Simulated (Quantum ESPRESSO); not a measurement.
```xyz
2
Lattice="-3.109 0.000 3.109 0.000 3.109 3.109 -3.109 3.109 0.000" Properties=species:S:1:pos:R:3 pbc="T T T" subject="PbSe (Clausthalite): modes at Γ and the response to a field" method="DFT PBE, scalar-relativistic, plane waves, PseudoDojo norm-conserving pseudopotentials" program="Quantum ESPRESSO 7.5" settings_of_one_run="cutoff 95 Ry, 12×12×12 k-mesh, fixed occupations, response threshold 1.00e-18, field response on, q point (0, 0, 0)" notes="The field response is not converged in its k mesh. ε∞, the Born charges and what follows from them are probably not converged in the k mesh. These are harmonic frequencies at zero temperature: anharmonic shifts and linewidths and thermal expansion are left out. Spin-orbit coupling is left out, which can matter for the heavy elements here." space_group_after_relaxation="Fm-3m" volume_per_atom="30.0 Å³" gap_on_the_k_mesh="0.441 eV" highest_optical_zone_centre_mode_no_lo_to_term="34.5 cm⁻¹" highest_mode_moved_by_the_lo_to_term_probably_not_converged_in_the_k_mesh="130.0 cm⁻¹" mean_high_frequency_dielectric_constant_probably_not_converged_in_the_k_mesh="20.4" largest_born_charge_in_size_third_of_the_trace_probably_not_converged_in_the_k_mesh="4.73 e" mean_static_dielectric_constant_probably_not_converged_in_the_k_mesh="290.3" imaginary_optical_modes_at_the_zone_centre_no_q_mesh_in_this_session="none"
Pb    0.000    0.000    0.000
Se   -3.109    3.109    3.109
```

Wall times in the study that this comes from, which may hold more runs than are used here (PBE, PbSe, 2 atoms), on shared hosts:

| program | run | k-mesh | cutoff | hardware | runs | wall time |
| --- | --- | --- | --- | --- | --- | --- |
| Quantum ESPRESSO's pw.x | SCF | 6×6×6 | 95 Ry | 8 MPI ranks of Arm Neoverse V1 | 1 | 6.4 s |
| Quantum ESPRESSO's pw.x | cell relaxation | 10×10×10 | 114 Ry | 8 MPI ranks of Arm Neoverse V1 | 1 | 2.1 min |
| Quantum ESPRESSO's pw.x | SCF | 12×12×12 | 95 Ry | 8 MPI ranks of Arm Neoverse V1 | 6 | 33 to 64 s each |
| Quantum ESPRESSO's ph.x | phonons by linear response | 12×12×12 | 95 Ry | 8 MPI ranks of Arm Neoverse V1 | 1 | 14 min |
| Quantum ESPRESSO's dynmat.x | zone-centre modes, IR and Raman | 12×12×12 | 95 Ry | 1 thread of Arm Neoverse V1 | 2 | 0.45 to 0.47 s each |

Each time is that of one step. Some steps read the files of earlier runs, which need not all be listed here.

[Host names and launcher messages were left out of these logs when they were recorded.]

[Logs are printed without paths, hosts, clocks, repeated set-up lines and the standing remarks that a program may print on its own settings, such as how far it seeks lower states.]

[Hosts, paths, dates, database ids (printed as entryN), source tags and the programs' standing remarks are cut or masked in the printed files.]
